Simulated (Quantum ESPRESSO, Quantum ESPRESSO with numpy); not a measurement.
# What limits the mobility in KI

Wanted: Fröhlich constants, polaron energies and a first estimate of mobilities in KI.

Program: Quantum ESPRESSO 7.5. Level of theory: DFT LDA, scalar-relativistic, plane waves, PseudoDojo norm-conserving pseudopotentials. Results are calculated unless marked as measured.

## (1) Set-up

The structure is cubic, space group Fm-3m (No. 225). The conventional cell has a = 7.066 Å, b = 7.066 Å, c = 7.066 Å, α = 90.00°, β = 90.00°, γ = 90.00°. K has 6 I at 3.53 Å nearest. Nearest to I lie 6 K at 3.53 Å. Farther neighbours and most contacts between anions are not listed.

## (2) Ground state

The self-consistent density of the unstrained cell, on which its band runs build.

scf.in

```
&CONTROL
  calculation = 'scf'
  prefix      = 'x'
  outdir      = './tmp'
  pseudo_dir  = './pseudo'
  tprnfor     = .true.
  tstress     = .true.
/
&SYSTEM
  ibrav       = 0
  nat         = 2
  ntyp        = 2
  ecutwfc     = 72.0
  occupations = 'fixed'
  nbnd        = 10
/
&ELECTRONS
  conv_thr         = 1.0d-12
  mixing_beta      = 0.7
  electron_maxstep = 100
/
ATOMIC_SPECIES
 K      39.0983  K.upf
 I     126.9045  I.upf
CELL_PARAMETERS angstrom
     0.000000000    3.532775000    3.532775000
     3.532775000    0.000000000    3.532775000
     3.532775000    3.532775000    0.000000000
ATOMIC_POSITIONS crystal
 K      0.000000000   0.000000000   0.000000000
 I      0.500000000   0.500000000   0.500000000
K_POINTS automatic
 6 6 6 0 0 0
```

Run with:

```bash
> OMP_NUM_THREADS=1 mpirun -n 8 pw.x -nk 8 -in scf.in > scf.out
```

The log of the run:

```text
Program PWSCF v.7.5

     This program is part of the open-source Quantum ESPRESSO suite
     for quantum simulation of materials; please cite
         "P. Giannozzi et al., J. Phys.:Condens. Matter 21 395502 (2009);
         "P. Giannozzi et al., J. Phys.:Condens. Matter 29 465901 (2017);
         "P. Giannozzi et al., J. Chem. Phys. 152 154105 (2020);
     in publications or presentations arising from this work. More details at

     Message from routine setup:
[...]
Total force =     0.000000     Total SCF correction =     0.000000

     Computing stress (Cartesian axis) and pressure

          total   stress  (Ry/bohr**3)                   (kbar)     P=      -13.19
  -0.00008964  -0.00000000   0.00000000          -13.19       -0.00        0.00
  -0.00000000  -0.00008964  -0.00000000           -0.00      -13.19       -0.00
  -0.00000000   0.00000000  -0.00008964           -0.00        0.00      -13.19

     Writing all to output data dir ./tmp/x.save/ :
     XML data file, charge density, pseudopotentials, collected wavefunctions

   JOB DONE.
[key lines of the parts left out:]
!    total energy              =     -86.08753438 Ry
convergence has been achieved in  10 iterations
```

It took 4.1 s on 8 MPI ranks of Intel Xeon 6975P-C (Granite Rapids), shared host; peak memory 0.09 GiB; 31 s of CPU time.

This step gave:

| Property | Result |
| --- | --- |
| free energy | -1171.2806 eV |
| energy per atom | -585.6403 eV |
| volume per atom | 44.09 Å³ |
| pressure | -1.319 GPa |
| gap on the ground-state mesh | 3.603 eV |

At this level the gap is 3.60 eV on the k-mesh of the self-consistent run, which can miss the band edges.

## (3) Curvature at the band edges

Central differences along 13 directions give the curvature at each extremum. Two step lengths are used, which the caption names.

bands.in

```
&CONTROL
  verbosity = 'high'
  calculation = 'bands'
  prefix      = 'x'
  outdir      = './tmp'
  pseudo_dir  = './pseudo'
/
&SYSTEM
  nbnd = 16
  ibrav       = 0
  nat         = 2
  ntyp        = 2
  ecutwfc     = 72.0
  occupations = 'fixed'
/
&ELECTRONS
  diago_full_acc = .true.
  diago_thr_init = 1.0d-9
  conv_thr         = 1.0d-12
  mixing_beta      = 0.7
  electron_maxstep = 100
/
ATOMIC_SPECIES
 K      39.0983  K.upf
 I     126.9045  I.upf
CELL_PARAMETERS angstrom
     0.000000000    3.532775000    3.532775000
     3.532775000    0.000000000    3.532775000
     3.532775000    3.532775000    0.000000000
ATOMIC_POSITIONS crystal
 K      0.000000000   0.000000000   0.000000000
 I      0.500000000   0.500000000   0.500000000
K_POINTS crystal
 106
   0.000000000  0.000000000  0.000000000 1
   0.000000000  0.004498069  0.004498069 1
   0.004498069  0.000000000  0.004498069 1
   0.004498069  0.004498069  0.000000000 1
   0.003180615  0.003180615  0.006361230 1
  -0.003180615  0.003180615  0.000000000 1
   0.003180615  0.006361230  0.003180615 1
  -0.003180615  0.000000000  0.003180615 1
      [... 98 more points cut here ...]
```

Run with:

```bash
> OMP_NUM_THREADS=1 mpirun -n 8 pw.x -nk 8 -in bands.in > bands.out
```

The log of the run:

```text
[banner, memory and clock lines left out]
Program PWSCF v.7.5

     Atomic positions and unit cell read from directory:
     ./tmp/x.save/

     Message from routine setup:
     using ibrav=0 with symmetry is DISCOURAGED, use correct ibrav instead

     G-vector sticks info

     bravais-lattice index     =            0
     lattice parameter (alat)  =       9.4413  a.u.
     unit-cell volume          =     595.0789 (a.u.)^3
     number of atoms/cell      =            2
     number of atomic types    =            2
     number of electrons       =        16.00
[...]
k = 0.0064 0.0000-0.0000 (  6183 PWs)   bands (ev):

   -27.0792 -10.7616 -10.7616 -10.7616  -9.5126   1.1078   1.1083   1.1083
[...]
k = 0.0000 0.0064-0.0000 (  6183 PWs)   bands (ev):

[...]
k = 0.0000 0.0000 0.0064 (  6183 PWs)   bands (ev):

[...]
[... levels at further points cut ...]
          k = 0.0138-0.0138-0.0138 (  6177 PWs)   bands (ev):

   -27.0792 -10.7624 -10.7616 -10.7616  -9.5115   1.1006   1.1069   1.1069
     4.7227   7.4058   7.4131   7.4131   8.1753   8.1753  10.6500  13.5155

     XML data file, pseudopotentials, collected wavefunctions
```

Run time: 16 s. Hardware: 8 MPI ranks; peak memory 0.08 GiB.

Numbers from this step:

```yaml
gap: 3.603 eV
least_direct_gap_at_the_extrema: 3.603 eV
```

Principal masses from central differences at 0.008 and 0.03 1/Å; none where several bands meet, where no mass tensor could be fitted or where the gap at the point is too small for a parabola; 0.04 and 0.08 1/Å away from Γ, extrapolated to zero step, since the plane-wave count jumps with k. Band extrema:

```
      band  point  k1  k2  k3  valleys in the zone  degeneracy  E - E_VBM (eV)  direct gap there (eV)  m1 (m_e)  m2 (m_e)  m3 (m_e)  DOS mass of one valley (m_e)  conductivity mass (m_e)  non-parabolicity (1/eV)
conduction      Γ   0   0   0                    1           1           3.603                  3.603     0.312     0.312     0.312                         0.312                    0.312                        -
   valence      Γ   0   0   0                    1           3               0                  3.603         -         -         -                             -                        -                        -
```

The refined gap is 3.603 eV, within a few meV of the value on the ground-state mesh. The valence top is threefold here, which spin–orbit coupling would split.

## (4) Deformation potentials

Levels of different cells share no zero. Differences between bands need none; single edges are taken against the potential at the nuclei and a deep semicore band.

This step: DFT LDA, scalar-relativistic, plane waves, PseudoDojo norm-conserving pseudopotentials (Quantum ESPRESSO with numpy post-processing).

This step gave:

```
bulk modulus                            : 9 GPa
conduction volume potential             : -0.565 eV, from the deepest semicore band
valence volume potential                : 1.683 eV, from the deepest semicore band
C11                                     : 22.3 GPa
C12                                     : 2.4 GPa
C44                                     : 4.1 GPa
shear deformation potential b           : -0.061 eV (Bir-Pikus, valence band at Γ)
shear deformation potential d           : -1.497 eV (Bir-Pikus, valence band at Γ)
effective acoustic potentials           : 0.57, 2.43 eV, electrons and holes, as the scattering model takes them: the volume part, with a shear part where a uniaxial potential or b and d were obtained; below cubic symmetry the r.m.s. over the strain directions that were run, each counted once
volume deformation potential of the gap : -2.248 eV, dE_gap/dlnV
pressure coefficient of the gap         : 248.4 meV/GPa
```

Central differences at +-0.01; hydro per unit volume strain; trig: xy = yz = xz; mean over a degenerate set; potential at the nuclei: smooth potential under a Gaussian of 0.2 Å, mean over atoms; neither reference gives absolute potentials. Deformation, by row:

```
strain        band  point  kx (Å⁻¹)  ky (Å⁻¹)  kz (Å⁻¹)  dE/d(strain), from the electrostatic potential at the nuclei (eV)  the same from the deepest semicore band (eV)  lowest branch less the mean (eV)  highest branch less the mean (eV)
 hydro  conduction      Γ         0         0         0                                                             -1.591                                        -0.565                                 -                                  -
 hydro     valence      Γ         0         0         0                                                              0.657                                         1.683                                 0                                  0
    zz  conduction      Γ         0         0         0                                                             -1.584                                        -0.562                                 -                                  -
    zz     valence      Γ         0         0         0                                                              0.659                                         1.681                            -0.122                              0.061
  trig  conduction      Γ         0         0         0                                                             -0.019                                        -0.012                                 -                                  -
  trig     valence      Γ         0         0         0                                                              0.003                                          0.01                            -5.186                              2.593
```

One per cent more volume, by uniform scaling, moves the gap of 3.60 eV by -22 meV.

## (5) Linear response at Γ

Polar scattering is set by the two dielectric constants and the longitudinal optical modes, which linear response at the zone centre gives.

This step: DFT LDA, scalar-relativistic, plane waves, PseudoDojo norm-conserving pseudopotentials (Quantum ESPRESSO 7.5).

ph.in

```
phonons
&INPUTPH
  prefix = 'x'
  outdir = './tmp'
  fildyn = 'g.dyn'
  tr2_ph = 1.0d-16
  epsil  = .true.
/
0.000000000 0.000000000 0.000000000
```

scf.in is that of step 2.

Run with:

```bash
> OMP_NUM_THREADS=1 mpirun -n 8 ph.x -nk 8 -in ph.in > ph.out
```

The log of the run:

```text
[banner, memory and clock lines left out]
Program PHONON v.7.5

     ./tmp/x.save/

     IMPORTANT: XC functional enforced from input :
     Exchange-correlation= PW
                           (   1   4   0   0   0   0   0)
     Any further DFT definition will be discarded
     Please, verify this is what you really want

     G-vector sticks info

     Reading collected, re-writing distributed wavefunctions in ./tmp/

     Number and degeneracy of irreps per q-point
       N         xq(1)         xq(2)         xq(3)   N irreps
[...]
freq (    1) =       0.107511 [THz] =       3.586187 [cm-1]
     freq (    2) =       0.107511 [THz] =       3.586187 [cm-1]
     freq (    3) =       0.107511 [THz] =       3.586187 [cm-1]
     freq (    4) =       2.621921 [THz] =      87.457870 [cm-1]
     freq (    5) =       2.621921 [THz] =      87.457870 [cm-1]
     freq (    6) =       2.621921 [THz] =      87.457870 [cm-1]
 **************************************************************************

     Mode symmetry, O_h (m-3m)  point group:

     freq (   1-   3) =          3.6  [cm-1]   --> T_1u G_15  G_4- I
     freq (   4-   6) =         87.5  [cm-1]   --> T_1u G_15  G_4- I
```

Run time: 41 s. Hardware: 8 MPI ranks; peak memory 0.25 GiB.

Numbers from this step:

- Γ frequencies: 3.59, 3.59, 3.59, 87.46, 87.46, 87.46 cm⁻¹ (negative: imaginary), no sum rule, no LO-TO term
- Γ symmetry: T_1u G_15 G_4- I, T_1u G_15 G_4- I, T_1u G_15 G_4- I, T_1u G_15 G_4- I, T_1u G_15 G_4- I, T_1u G_15 G_4- I

ε∞:

```
2.96 0.00 0.00
0.00 2.96 0.00
0.00 0.00 2.96
```

Born charge (rows field, columns displacement), before the sum rule (e), principal values of the symmetric part by kind of site:

```
atom  atoms with these values    low  middle   high   mean
  K1                        1   1.14    1.14   1.14   1.14
  I2                        1  -1.15   -1.15  -1.15  -1.15
```

In full for I2:

```
-1.15  0.00  0.00
 0.00 -1.15  0.00
 0.00  0.00 -1.15
```

Normalised displacements of the dynamical-matrix file; no sum rule. Modes at Γ, with each element's share of the kinetic energy:

```
mode  frequency (cm⁻¹)          symmetry  K %  I %
   1               3.6  T_1u G_15 G_4- I   23   77
   2               3.6  T_1u G_15 G_4- I   23   77
   3               3.6  T_1u G_15 G_4- I   23   77
   4              87.5  T_1u G_15 G_4- I   77   23
   5              87.5  T_1u G_15 G_4- I   77   23
   6              87.5  T_1u G_15 G_4- I   77   23
```

Displacements in mode 4 (87.5 cm⁻¹), the largest set to 1:
```
K1  -1.00  0.00  0.95
I2   0.31  0.00 -0.29
```

The ε∞ is isotropic, 2.96. Mean Born charge (rows field, columns displacement), before the sum rule: K1 1.14, I2 -1.15 e.

## (6) Modes, infrared intensities and the static constant

The dynamical matrix is diagonalised with the sum rule, and the modes' dipoles give the ionic part of the static constant.

dynmat.in

```
&INPUT
  fildyn = 'g.dyn'
  asr    = 'simple'
  fileig = 'dynmat.eig'
  lperm  = .true.
/
```

Run with:

```bash
> dynmat.x -in dynmat.in > dynmat.out
```

The log of the run:

```text
[banner, memory and clock lines left out]
Program DYNMAT v.7.5

     Reading Dynamical Matrix from file g.dyn
     ...Force constants read
     ...epsilon and Z* read
     A direction for q was not specified:TO-LO splitting will be absent

     Polarizability (A^3 units)
     multiply by 0.605179 for Clausius-Mossotti correction
        13.734283    0.000000   -0.000000
         0.000000   13.734283   -0.000000
        -0.000000    0.000000   13.734283

     IR activities are in (D/A)^2/amu units

# mode   [cm-1]    [THz]      IR
    1     -0.00   -0.0000    0.0000
    2     -0.00   -0.0000    0.0000
    3      0.00    0.0000    0.0000
    4     87.34    2.6185    1.0115
    5     87.34    2.6185    1.0115
    6     87.34    2.6185    1.0115

Electronic dielectric permittivity tensor (relative, adimensional)
[...]
... with zone-center polar mode contributions
[...]
-0.000000    6.164012    0.000000
         0.000000    0.000000    6.164012
```

It took 0.71 s on 1 thread; peak memory 0.25 GiB.

This step gave:

| Property | Result |
| --- | --- |
| frequencies | 0, 0, 0, 87.34, 87.34, 87.34 cm⁻¹ |

Unit eigenvectors of the mass-weighted matrix after the sum rule; no LO-TO term. The modes at Γ (shares of kinetic energy by element, %):

```
mode  frequency (cm⁻¹)          symmetry  K %  I %
   1               0.0  T_1u G_15 G_4- I   24   76
   2               0.0  T_1u G_15 G_4- I   24   76
   3               0.0  T_1u G_15 G_4- I   24   76
   4              87.3  T_1u G_15 G_4- I   76   24
   5              87.3  T_1u G_15 G_4- I   76   24
   6              87.3  T_1u G_15 G_4- I   76   24
```

Each mode apart, no LO-TO term. Lines of the infrared spectrum (strongest = 100):

```
position (cm⁻¹)  lines merged             label  IR intensity, relative
             87             3  T_1u G_15 G_4- I                     100
```

ε₀ (ions relaxed, fixed cell):

```
6.16 0.00 0.00
0.00 6.16 0.00
0.00 0.00 6.16
```

The highest mode in this list at Γ, 87.3 cm⁻¹, is mostly motion of K (76 % of the kinetic energy). The infrared spectrum is led by the line at 87 cm⁻¹ (T_1u G_15 G_4- I).

## (7) Zone-centre modes with the field of longitudinal waves

dynmat.in

```
&INPUT
  fildyn = 'g.dyn'
  asr    = 'simple'
  fileig = 'dynmat.eig'
  q(1)   = 1.0
  q(2)   = 0.0
  q(3)   = 0.0
/
```

Run with:

```bash
> dynmat.x -in dynmat.in > dynmat.out
```

The log of the run:

```text
[banner, memory and clock lines left out]
Program DYNMAT v.7.5

     Reading Dynamical Matrix from file g.dyn
     ...Force constants read
     ...epsilon and Z* read

     Polarizability (A^3 units)
     multiply by 0.605179 for Clausius-Mossotti correction
        13.734283    0.000000   -0.000000
         0.000000   13.734283   -0.000000
        -0.000000    0.000000   13.734283

     IR activities are in (D/A)^2/amu units

# mode   [cm-1]    [THz]      IR
    1     -0.00   -0.0000    0.0000
    2     -0.00   -0.0000    0.0000
    3      0.00    0.0000    0.0000
    4     87.34    2.6185    1.0115
    5     87.34    2.6185    1.0115
    6    126.10    3.7804    1.0115
```

Elapsed: 0.65 s, on 1 thread; peak memory 0.25 GiB.

Numbers from this step:

| Quantity | Value |
| --- | --- |
| frequencies | 0, 0, 0, 87.34, 87.34, 126.1 cm⁻¹ |

[end of part 1 of 2]

[Launcher and loader lines and one remark on files are left out of these logs.]

[Logs are printed without paths, hosts, clocks, repeated set-up lines and the standing remarks that a program may print on its own settings, such as how far it seeks lower states.]

[Hosts, paths, dates, database ids (printed as entryN), source tags and the programs' standing remarks are cut or masked in the printed files.]
